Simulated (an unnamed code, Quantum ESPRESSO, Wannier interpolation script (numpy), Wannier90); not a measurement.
## Spin Hall response of SiRu

How well does SiRu turn a charge current into a spin current?

Program: the unnamed code. Level of theory: PBE, plane waves, spinors with spin–orbit coupling; Wannier interpolation. Results are calculated unless marked as measured.

## 1. Set-up

Symmetry: Pm-3m, No. 221, cubic system. Conventional cell: a = 2.916 Å, b = 2.916 Å, c = 2.916 Å, α = 90.00°, β = 90.00°, γ = 90.00°. Si has 8 Ru at 2.53 Å nearest. Ru has 8 Si at 2.53 Å nearest. Farther neighbours are not listed.

The cell is taken from the Materials Project. The cell comes from a database of computed structures and need not be a phase that has been made.

## 2. Self-consistent run

A spin Hall current needs spin–orbit coupling here, so the states are spinors from the start. The run fixes the density and the energy scale for the windows of the Wannier step. A path through the zone is solved too, as a test for the model.

File input.yaml:

```yaml
crystal:
  lattice:
    - [2.91612407, 0.0, 0.0]
    - [0.0, 2.91612407, 0.0]
    - [0.0, 0.0, 2.91612407]
  atoms:
    - { symbol: Si, position: [0.5, 0.5, 0.5] }
    - { symbol: Ru, position: [0.0, 0.0, 0.0] }
kpoints:
  mp_grid: { grid: [7, 7, 7], shift: [0.5, 0.5, 0.5] }
  band_path:
    path:
      - [0.0, 0.0, 0.0]
      - [0.0, 0.5, 0.0]
      - [0.5, 0.5, 0.0]
      - [0.0, 0.0, 0.0]
      - [0.5, 0.5, 0.5]
      - [0.0, 0.5, 0.0]
    npoints: 15
scf:
  occupations: { method: fermi_dirac, width: 0.05 }
  n_extra_bands: 16
  max_iter: 120
hamiltonian:
  xc: pbe
magnetization:
  noncollinear: true
  spin_orbit: true
output:
  write_bands: true
  eigenvalues: true
checkpoint:
  write: ck
```

Command:

```console
> dft run input.yaml --threads 2 --pin off --max-ram 6144MiB --backend cpu --events-out ev --progress --plain --runs-dir out
```

Numbers of over 12 decimals in the logs are rounded to 6 here.

The program printed:

```text
scf.n_extra_bands = 16 over 20 filled bands (N_el = 20.0): the run solves 36 bands
Engine: dft, aarch64-unknown-linux-gnu
Pseudopotentials: kind: paw_fr
Pseudopotential: Si, paw_fr, valence charge 4, recommended cutoff 420 eV (normal), Si.paw#standard-fr
Pseudopotential: Ru, paw_fr, valence charge 16, recommended cutoff 420 eV (normal), Ru.paw#standard-fr
Functional definition: PBE
  parameter kappa = 0.804
  parameter beta = 0.066725
  exchange = pbe_x(kappa = kappa, mu = beta*pi^2/3)
  correlation = pbe_c(beta = beta)
non-collinear run that drives no moment, with spin-orbit: no starting moment large enough to seed its density (crystal.atoms[].spin), no starting occupations that ask for one, no magnetisation constraint and no magnetic field, so the semilocal B_xc is pinned to zero
Crystal: 2 atoms, lattice volume = 24.798 Å³
Basis set: ecut = 420 eV, 461 PW (Γ)
Bands: 36, of which v1, the nominal top of the filled ones, is band 20 counted from 1 (19 counted from 0)
Symmetry: 48 space group operations + 48 with time reversal
Magnetic group: BNS 221.93 (UNI 1595), of the structure as read, at distance tolerance 2.9e-5 Å
k-points: 20 of 343
Projection manifold: j_resolved (fully-relativistic pseudo-atomic orbitals)
Non-local potential: Si, projectors of the file, l = 0: 2, l = 1: 4, l = 2: 4
Non-local potential: Ru, projectors of the file, l = 0: 3, l = 1: 4, l = 2: 4, l = 3: 2
PAW form: soft (Blöchl's): semilocal exchange-correlation on the pseudo side does not see the compensation charge
PAW one-centre angular grid: Si, 110 points (default); XC on 64 Gauss nodes
PAW one-centre angular grid: Ru, 590 points (default); XC on 64 Gauss nodes
Initial density: superposition of atomic densities (chi_scale 0.1, normalization cell, long waves kept (reshape's long-wave potential 0.00 eV rms))
Initial wavefunctions: pseudopotential atomic-orbital guess
Functional: x = pbe(κ = 0.804, μ = 0.219515), c = pbe(β = 0.066725)
SCF iter   1: F=—  HF=-6518.230752 eV  |F-HF|=—  |Δ(HF+E_count)|=         —  Δρ=1.17e-1  dr2=3.93e0  dr2_m=0.00e0 (ungated)  ethr=3.10e-3  |M|=0.00e0 ∫|m|=0.00e0 μB  |m|>n=0.0e0 m-floor=0.0e0 τ_xc=0.0e0  β_m=0.30  ⟨swp⟩=6.2  Hψ=2094  notcnv=0  defer=44
preconditioner: auto → none  [insulator: Δε(μ)=0.243 eV  Ē_g=13.163 eV  σ=0.050 eV  W_gap=0.81  n_scr=6 (ndim 8)  ℏωp=25.8 eV  f_vac=0.000  D(μ)=0.18/eV (n_scr^D=0)  ε∞_Penn≈4.9]
SCF iter   2: F=—  HF=-6517.430387 eV  |F-HF|=—  |Δ(HF+E_count)|=   8.00e-1  Δρ=4.00e-2  dr2=2.95e-1  dr2_m=0.00e0 (ungated)  ethr=3.10e-3  |M|=0.00e0 ∫|m|=0.00e0 μB  |m|>n=0.0e0 m-floor=0.0e0 τ_xc=0.0e0  β_m=0.28  ⟨swp⟩=2.0  Hψ=684  notcnv=0  defer=192
SCF iter   3: F=—  HF=-6517.370598 eV  |F-HF|=—  |Δ(HF+E_count)|=   5.98e-2  Δρ=2.66e-2  dr2=7.83e-2  dr2_m=0.00e0 (ungated)  ethr=1.48e-3  |M|=0.00e0 ∫|m|=0.00e0 μB  |m|>n=0.0e0 m-floor=0.0e0 τ_xc=0.0e0  β_m=0.54  ⟨swp⟩=2.4  Hψ=469  notcnv=0  defer=180
SCF iter   4: F=—  HF=-6517.347137 eV  |F-HF|=—  |Δ(HF+E_count)|=   2.35e-2  Δρ=2.82e-3  dr2=5.43e-4  dr2_m=0.00e0 (ungated)  ethr=3.92e-4  |M|=0.00e0 ∫|m|=0.00e0 μB  |m|>n=0.0e0 m-floor=0.0e0 τ_xc=0.0e0  β_m=0.74  ⟨swp⟩=2.1  Hψ=503  notcnv=0  defer=178
SCF iter   5: F=—  HF=-6517.347056 eV  |F-HF|=—  |Δ(HF+E_count)|=   8.02e-5  Δρ=8.18e-4  dr2=1.01e-4  dr2_m=0.00e0 (ungated)  ethr=2.71e-6  |M|=0.00e0 ∫|m|=0.00e0 μB  |m|>n=0.0e0 m-floor=0.0e0 τ_xc=0.0e0  β_m=0.67  ⟨swp⟩=2.0  Hψ=466  notcnv=0  defer=178
SCF iter   6: F=—  HF=-6517.347023 eV  |F-HF|=—  |Δ(HF+E_count)|=   3.30e-5  Δρ=8.93e-5  dr2=5.59e-7  dr2_m=0.00e0 (ungated)  ethr=5.03e-7  |M|=0.00e0 ∫|m|=0.00e0 μB  |m|>n=0.0e0 m-floor=0.0e0 τ_xc=0.0e0  β_m=0.83  ⟨swp⟩=2.3  Hψ=413  notcnv=0  defer=178
SCF iter   7: F=—  HF=-6517.347027 eV  |F-HF|=—  |Δ(HF+E_count)|=   3.08e-6  Δρ=1.42e-5  dr2=7.23e-8  dr2_m=0.00e0 (ungated)  ethr=5.00e-10  |M|=0.00e0 ∫|m|=0.00e0 μB  |m|>n=0.0e0 m-floor=0.0e0 τ_xc=0.0e0  β_m=0.84  ⟨swp⟩=8.2  Hψ=1634  notcnv=0
SCF iter   8: F=-6517.347027 eV  HF=-6517.347027 eV  |F-HF|=1.36e-11  |Δ(HF+E_count)|=   1.57e-8  Δρ=4.54e-7  dr2=2.17e-11  dr2_m=0.00e0 (ungated)  ethr=3.61e-10  |M|=0.00e0 ∫|m|=0.00e0 μB  |m|>n=0.0e0 m-floor=0.0e0 τ_xc=0.0e0  ⟨swp⟩=1.0  Hψ=814  notcnv=0
SCF 1 converged in 8 iterations: F = -6517.347027 eV  dr2 = 2.17e-11
  greatest PAW one-centre occupation: 0.998 electrons in one spin orbital (limit 2), on the Ru atom at site 1 (counted from 0), in its partial waves of l = 0
NSCF: frozen V_eff on 76 k-points
SCF converged after 8 iterations
Magnetization: |M| = 0.0000 μB,  M = (+0.0000, +0.0000, +0.0000) μB
Absolute magnetization: 0.0000 μB (∫|m|)
  site 0: m = (+0.0000, +0.0000, +0.0000) μB, |m| = 0.0000 μB  (R = 1.04 Å)
  site 1: m = (+0.0000, +0.0000, +0.0000) μB, |m| = 0.0000 μB  (R = 1.04 Å)
Free energy (F): -6517.347027 eV
Harris-Foulkes:  -6517.347027 eV  (|F-HF|=1.36e-11)
Internal energy: -6517.346909 eV  (E = F + TS)
E sigma→0 (E₀):  -6517.346968 eV
Entropy (-TS):   -0.000118 eV (-0.059 meV/atom)
Fermi energy:    19.842283 eV
--- Per-component energies (eV) ---
  E_band       = -67.001134
  E_kinetic    = 563.223870
  E_local      = -1647.920949  (includes V_loc(G=0)·N_el)
  E_nonlocal   = 368.035719
  E_hartree    = 582.654412
  E_xc         = -249.148225
  E_vxc        = -290.640015  (∫ρ·V_xc dr)
  E_paw        = -3975.342160  (= ΣΔE_a)
  E_vpaw       = -225.008524  (= ΣTr[D̂ρ^β])
  E_aug_tail   = -0.000216  (compensation charges beyond the density's cutoff)
  E_ewald      = -2158.849359
  E_smearing   = -0.000118  (= −TS)
  E_closure    = 0.000000  (closes the sum)
  Σ components = -6517.347027   (vs F -6517.347027, Δ=0.00e0)
--- Band table (eV; the first three rows and the last of 20) ---
  k-point 0: bands = [... 16 lower, 18.3590, 18.3590, 18.4863, 18.4863, 22.3043, 22.3043, 22.4466, 22.4466, ... 12 higher]
  k-point 1: bands = [... 16 lower, 17.3722, 17.3722, 18.5370, 18.5370, 20.8804, 20.8804, 23.8593, 23.8593, ... 12 higher]
  k-point 2: bands = [... 16 lower, 16.7199, 16.7199, 18.7167, 18.7167, 20.4943, 20.4943, 25.3049, 25.3049, ... 12 higher]
  k-point 19: bands = [... 16 lower, 20.4067, 20.4067, 20.4067, 20.4067, 22.0621, 22.0621, 22.6255, 22.6255, ... 12 higher]
```

Run time: 4.2 s. Hardware: 2 threads of Arm Neoverse V2, shared host; peak memory 0.34 GiB; 8.2 s of CPU time.

The column dr2 measures how far the density is from self-consistency, as an energy; F and HF (Harris–Foulkes) agree once it is small.

This step gave:

```
Fermi energy : 19.84 eV
```

The run, held to time reversal, converged; its Fermi energy lies at 19.84 eV on this program's zero.

## 3. The Wannier set

Hall sums need up to millions of k-points, far too many to solve directly. Wannier functions carry the Hamiltonian from a coarse mesh to any point. States in the frozen window are kept exactly on the mesh, and the wide outer window gives the s and p orbitals states to project on.

Trial orbitals: Si 3s, Si 3p, Ru 5s, Ru 5p and Ru 4d (26 spinor functions). The windows are counted from the Fermi energy of the run before: outer to 46.4 eV above it, frozen to 3.0 eV.

input.yaml, the sections that differ from step 2:

```yaml
kpoints:
  mp_grid: { grid: [7, 7, 7], shift: [0.5, 0.5, 0.5] }
checkpoint:
  read: ck
output:
  wannier:
    kmesh: [5, 5, 5]
    projections:
      - { species: Si, l: s, shell: 3 }
      - { species: Si, l: p, shell: 3 }
      - { species: Ru, l: s, shell: 5 }
      - { species: Ru, l: p, shell: 5 }
      - { species: Ru, l: d, shell: 4 }
    seedname: w
    disentanglement:
      window: [6.29, 66.28]
      frozen_window: [6.29, 22.84]
      conv_tol: 1.0e-07
      mix: 0.5
    minimise: true
    conv_tol: 1.0e-05
    max_iter: 1500
    write_tb: true
# crystal, scf, hamiltonian, magnetization: as in step 2
```

The program printed:

```text
Ru: the file doesn't list 5p, so it is added from the neutral free atom; the dataset's partial waves leave at most 2.3e-2 of an orbital's norm unspanned inside its sphere
[...]
Crystal: 2 atoms, lattice volume = 24.798 Å³
Basis set: ecut = 420 eV, 461 PW (Γ)
Bands: 36, of which v1, the nominal top of the filled ones, is band 20 counted from 1 (19 counted from 0)
Symmetry: 48 space group operations + 48 with time reversal
[...]
k-points: 20 of 343
Projection manifold: j_resolved (fully-relativistic pseudo-atomic orbitals)
[...]
Stability of the state it starts from, as read at its close in the noncollinear treatment: not read negative (Ritz values of 1 − χ₀K, real part plus size of imaginary part, from 0.99 to 1.2, by its mixing steps under the symmetry group of the SCF that read it)
[...]
iter 1 solved again at ethr=2.28e-6 eV; its pass at ethr=3.10e-3 eV (dr2=4.57e-4 eV) is discarded
SCF iter   1: F=—  HF=-6517.347028 eV  |F-HF|=—  |Δ(HF+E_count)|=         —  Δρ=5.85e-7  dr2=7.08e-11  dr2_m=0.00e0 (ungated)  ethr=2.28e-6  |M|=0.00e0 ∫|m|=0.00e0 μB  |m|>n=0.0e0 m-floor=0.0e0 τ_xc=0.0e0  β_m=0.30  ⟨swp⟩=3.2  Hψ=2898  notcnv=0
eigensolver tolerance schedule: the retry pair's looser diagonalisation over-reported the residual by 6451493.15 of it (diagonalisation noise at an unbounded share of the residual, at the tolerance the schedule requests for it); recorded, not acted on — ethr = c·dr2/N_el stays at c = 1.0e-1
[...]
SCF iter   2: F=—  HF=-6517.347027 eV  |F-HF|=—  |Δ(HF+E_count)|=   1.34e-6  Δρ=4.39e-7  dr2=4.58e-11  dr2_m=0.00e0 (ungated)  ethr=1.00e-12  |M|=0.00e0 ∫|m|=0.00e0 μB  |m|>n=0.0e0 m-floor=0.0e0 τ_xc=0.0e0  β_m=0.25  ⟨swp⟩=6.3  Hψ=1449  notcnv=0
SCF iter   3: F=-6517.347027 eV  HF=-6517.347027 eV  |F-HF|=4.55e-12  |Δ(HF+E_count)|=  4.55e-12  Δρ=3.07e-7  dr2=1.09e-11  dr2_m=0.00e0 (ungated)  ethr=1.00e-12  |M|=0.00e0 ∫|m|=0.00e0 μB  |m|>n=0.0e0 m-floor=0.0e0 τ_xc=0.0e0  ⟨swp⟩=1.0  Hψ=802  notcnv=0
SCF 1 converged in 3 iterations: F = -6517.347027 eV  dr2 = 1.09e-11
[...]
NSCF: frozen V_eff on 12 k-points
the Wannier pass solved 12 of the 125 points of its mesh, and has the states at the others by symmetry: states obtained by the crystal's operations at points that were solved too leave a residual of 3.57e-13 eV (read by the count's bands and the next), within 5.56e-6 eV
[...]
SCF converged after 3 iterations
Magnetization: |M| = 0.0000 μB,  M = (+0.0000, +0.0000, +0.0000) μB
Absolute magnetization: 0.0000 μB (∫|m|)
  site 0: m = (+0.0000, +0.0000, +0.0000) μB, |m| = 0.0000 μB  (R = 1.04 Å)
  site 1: m = (+0.0000, +0.0000, +0.0000) μB, |m| = 0.0000 μB  (R = 1.04 Å)
Free energy (F): -6517.347027 eV
[...]
Internal energy: -6517.346909 eV  (E = F + TS)
E sigma→0 (E₀):  -6517.346968 eV
Entropy (-TS):   -0.000118 eV (-0.059 meV/atom)
Fermi energy:    19.842282 eV
[...]
--- Band table (eV; the first three rows and the last of 20) ---
  k-point 0: bands = [... 16 lower, 18.3590, 18.3590, 18.4863, 18.4863, 22.3043, 22.3043, 22.4466, 22.4466, ... 12 higher]
  k-point 1: bands = [... 16 lower, 17.3722, 17.3722, 18.5370, 18.5370, 20.8804, 20.8804, 23.8593, 23.8593, ... 12 higher]
  k-point 2: bands = [... 16 lower, 16.7199, 16.7199, 18.7167, 18.7167, 20.4943, 20.4943, 25.3049, 25.3049, ... 12 higher]
  k-point 19: bands = [... 16 lower, 20.4067, 20.4067, 20.4067, 20.4067, 22.0621, 22.0621, 22.6255, 22.6255, ... 12 higher]
Wannier search: line search 1 of at most 1500: gauge-dependent spread (as the search counts it) 13.3719059 Å², largest recent change 6.4e0 Å² and fall left 1.1e-1 Å² against conv_tol 1.0e-5 Å², 0 stops escaped
```

Run time: 18 s. Hardware: 2 threads; peak memory 0.6 GiB; 32 s of CPU time.

Numbers from this step:

```
gauge-invariant spread                         : 20.14 Å²
total spread                                   : 25.90 Å²
line searches of the spread                    : 56
subspace iterations                            : 141
mean miss of frozen states between mesh points : 0.01892 eV
```

The run warns that some states missed the solver's threshold; the test on the path below shows whether that reached the model.

## 4. Sums over the zone

Now the model is summed over the zone. Several meshes show the convergence; the finer ones use the symmetry of the state to skip equivalent points.

A script picks the subspace from the projections, lowers the spread by a short descent, and takes spin and orbital operators from the orthonormalised projections. Pairs of states closer than 0.02 eV are damped in the spin and orbital sums (the key broadening serves the optics alone). Meshes are rounded to multiples of the Wannier mesh, and the results are averaged over the point group, which imposes its zeros and equalities. The tops of the windows are set anew from the energies on the Wannier mesh. 

File berry.in:

```
seed = w
model = projections
fermi_energy = 19.84228
temperature = 100
threads = 2
electrons = 12
meshes = 35 35 35  70 70 70  110 110 110
reduce_mesh = true
outer_window = 6.29 66.13
frozen_window = 6.29 22.84
subspace_iterations = 15
spread_steps = 150
start = atomic
broadening = 0.2
bands_file = bands.tsv
path = 0 0 0  0 0.5 0  0.5 0.5 0  0 0 0  0.5 0.5 0.5  0 0.5 0
check_window = 1.5
```

Command:

```console
> python berry.py berry.in
```

The program printed:

```text
Wannier interpolation of Berry-phase quantities

 bands 80, functions 26, k-points 125 (5 5 5), neighbours 6
 states in the outer window: 64 to 70; frozen: 12 to 18
 subspace: Omega_I = 19.6644 A^2 after 15 iterations; least singular value of the projections 7.45e-02; spread descent 150 steps; share on the trial orbitals 0.9832
 total spread 25.5590 A^2
   n      centre (A)                     spread (A^2)
   1    1.0910    1.7004    1.2639     0.9007
   2    1.7494    1.1376    1.2501     0.9013
   3    1.4428    1.5011    1.9335     0.9061
   4    1.4981    1.4256    1.9334     0.9060
   5    1.8774    1.6298    1.2983     0.9012
   6    1.0023    1.3710    1.3356     0.9021
[...]
sums are averaged over 96 operations of the point group (48 with time reversal)
 Fermi level of the model for 12 electrons at 100 K: 19.7586 eV (-84 meV from the typed one)

 bands on the path within 1.5 eV of the Fermi level: miss against the run's own, r.m.s. 42.1 meV, largest 164 meV (512 levels)
 model ready after 18 s

 anomalous Hall conductivity at the Fermi level (S/cm)
   mesh            T = 0: yz          zx          xy    |  T: yz          zx          xy       seconds   points summed
   35   35   35          0.0         0.0         0.0  |         0.0         0.0         0.0      23.4     42875
   70   70   70          0.0         0.0         0.0  |         0.0         0.0         0.0       8.2     15000
  110  110  110          0.0         0.0         0.0  |         0.0         0.0         0.0      24.9     45500
 mesh 35 35 35: spin Hall z:xy x:yz y:zx     262.1     262.1     262.1; orbital    1696.8    1696.8    1696.8; Nernst   0.000   0.000   0.000
 mesh 70 70 70: spin Hall z:xy x:yz y:zx     283.0     283.0     283.0; orbital    1694.1    1694.1    1694.1; Nernst   0.000   0.000   0.000
 mesh 110 110 110: spin Hall z:xy x:yz y:zx     252.2     252.2     252.2; orbital    1697.8    1697.8    1697.8; Nernst   0.000   0.000   0.000
 largest part removed by the averaging on the shifted mesh 35 35 35 (noise of model and mesh): ahc 10, shc 43, ohc 62

 at the Fermi level, T = 100 K: states below 12.000, density of states 0.235 /eV a cell
[...]
plasma energies xx yy zz (eV):    5.708    5.708    5.708
[...]
spin Hall conductivity ((hbar/e) S/cm); rows current, columns field
   x         0.0        0.0        0.0
             0.0        0.0      252.2
             0.0     -252.2        0.0
   y         0.0        0.0     -252.2
             0.0        0.0        0.0
           252.2        0.0        0.0
   z         0.0      252.2        0.0
          -252.2        0.0        0.0
             0.0        0.0        0.0
 orbital (atom-centred) Hall conductivity ((hbar/e) S/cm); rows current, columns field
   x         0.0        0.0        0.0
             0.0        0.0     1697.8
             0.0    -1697.8        0.0
   y         0.0        0.0    -1697.8
             0.0        0.0        0.0
          1697.8        0.0        0.0
   z         0.0     1697.8        0.0
         -1697.8        0.0        0.0
             0.0        0.0        0.0
[...]
done after 74 s
```

Elapsed: 74 s, on 2 threads; peak memory 0.41 GiB.

Counting electrons on the dense mesh moves the Fermi energy by -84 meV from the typed one; the mesh and smearing of the self-consistent run and the miss of the model all enter. All sums of the script use the moved value.

The model follows the run's bands within 1.5 eV of the Fermi energy to 42 meV r.m.s. and 164 meV at worst, inside the 50 and 400 meV that were set as limits.

Wannier model against the run's bands. The electronic bands at the labelled points (eV, zero at the Fermi level of the self-consistent run; # counts the bands kept):

| point | #7 | #8 | #9 | #10 | #11 | #12 | #13 | #14 |
| --- | --- | --- | --- | --- | --- | --- | --- | --- |
| Γ | -1.20 | -1.20 | -0.98 | -0.98 | 2.27 | 2.27 | 2.53 | 2.53 |
| 0.47 of the way | -2.46 | -2.46 | -0.97 | -0.97 | 0.53 | 0.53 | 5.30 | 5.30 |
| X | -3.50 | -3.50 | -0.78 | -0.78 | 0.96 | 0.97 | 9.66 | 9.66 |
| 0.47 of the way | -3.22 | -3.22 | -1.77 | -1.77 | 0.82 | 0.83 | 5.58 | 5.58 |
| M | -2.78 | -2.78 | -2.67 | -2.67 | 0.47 | 0.47 | 3.38 | 3.38 |
| 0.47 of the way | -2.59 | -2.59 | -2.03 | -2.03 | 0.86 | 0.89 | 3.16 | 3.16 |
| Γ | -1.20 | -1.20 | -0.98 | -0.98 | 2.27 | 2.27 | 2.53 | 2.53 |
| 0.47 of the way | -2.89 | -2.88 | -2.78 | -2.78 | 3.25 | 3.26 | 3.73 | 3.73 |
| R | 0.73 | 0.73 | 0.73 | 0.73 | 2.85 | 2.85 | 3.56 | 3.56 |
| 0.47 of the way | -2.53 | -2.53 | -0.94 | -0.94 | 1.09 | 1.09 | 1.50 | 1.51 |
| X | -3.50 | -3.50 | -0.78 | -0.78 | 0.96 | 0.97 | 9.66 | 9.66 |

The same for DFT:

```csv
point,#7,#8,#9,#10,#11,#12,#13,#14
Γ,-1.20,-1.20,-0.98,-0.98,2.27,2.27,2.53,2.53
X,-3.50,-3.50,-0.78,-0.78,0.97,0.97,5.21,5.21
M,-2.77,-2.77,-2.66,-2.66,0.46,0.46,3.10,3.10
Γ,-1.20,-1.20,-0.98,-0.98,2.27,2.27,2.53,2.53
R,0.56,0.56,0.56,0.56,2.22,2.22,2.78,2.78
X,-3.50,-3.50,-0.78,-0.78,0.97,0.97,5.21,5.21
```

On the meshes from coarse to fine the spin Hall component z:xy at 100 K reads 262, 283 and 252 (hbar/e) S/cm. The last step changes it by about 12 %, so the sum is not converged.

T = 100 K, mesh [110, 110, 110]. Spin Hall conductivity, z:xy = x:yz = y:zx against shift of the Fermi energy, zero at the neutral filling:

shift of the Fermi energy (eV), spin Hall conductivity, z:xy = x:yz = y:zx ((hbar/e) S/cm) and a bar:
```
    -1.50        225 ###############
    -1.40        179 ############
    -1.30         75 #####
    -1.20         86 ######
    -1.10         59 ####
    -1.00         22 #
    -0.90         52 ###
    -0.80         81 #####
    -0.65         96 ######
    -0.55        126 ########
    -0.45        157 ##########
    -0.35        230 ###############
    -0.25        348 #######################
    -0.15        462 ##############################
    -0.05        427 ############################
     0.00        252 ################
     0.05        143 #########
     0.15         36 ##
     0.25          7 
     0.35          1 
     0.45         12 #
     0.55         28 ##
     0.65         46 ###
     0.80         80 #####
     0.90         88 ######
     1.00        138 #########
     1.10        265 #################
     1.20        393 ##########################
     1.30        228 ###############
     1.40        127 ########
     1.50         69 ####
```

Lorentzian half width 0.2 eV; sound only where both levels lie in the frozen window. Table of interband conductivity, Re xx = Re yy = Re zz by photon energy:

| photon energy (eV) | interband conductivity, Re xx = Re yy = Re zz (S/cm) |
| --- | --- |
| 0.000 | 3217 |
| 0.200 | 3638 |
| 0.400 | 2858 |
| 0.600 | 2217 |
| 0.800 | 1975 |
| 1.000 | 1919 |
| 1.200 | 2037 |
| 1.400 | 2363 |
| 1.600 | 2779 |
| 1.800 | 3162 |
| 2.000 | 3545 |
| 2.200 | 3974 |
| 2.400 | 4514 |
| 2.600 | 5260 |
| 2.800 | 6298 |
| 3.000 | 7008 |
| 3.200 | 6804 |
| 3.400 | 6803 |
| 3.600 | 6907 |
| 3.800 | 6576 |
| 4.000 | 5848 |
| 4.200 | 5722 |
| 4.400 | 5697 |
| 4.600 | 5047 |
| 4.800 | 4358 |
| 5.000 | 4173 |
| 5.200 | 4132 |
| 5.400 | 4084 |
| 5.600 | 4116 |
| 5.800 | 4237 |
| 6.000 | 4535 |

(Continued in part 2 of 2.)

[Logs and program files are shortened in this print: banners, set-up blocks, solver, clock and traceback lines can be left out without a mark of their own.]

[Logs are printed without paths, hosts, clocks, repeated set-up lines and the standing remarks that a program may print on its own settings, such as how far it seeks lower states.]

[Hosts, paths, dates, database ids (printed as entryN), source tags and the programs' standing remarks are cut or masked in the printed files.]

[Where a cell is said to come from a database of computed structures, the database is the Materials Project.]

[Lattice constants of own cells that a recipe calls measured were typed without a cited source.]

[This study's Quantum ESPRESSO runs used version 7.5.]
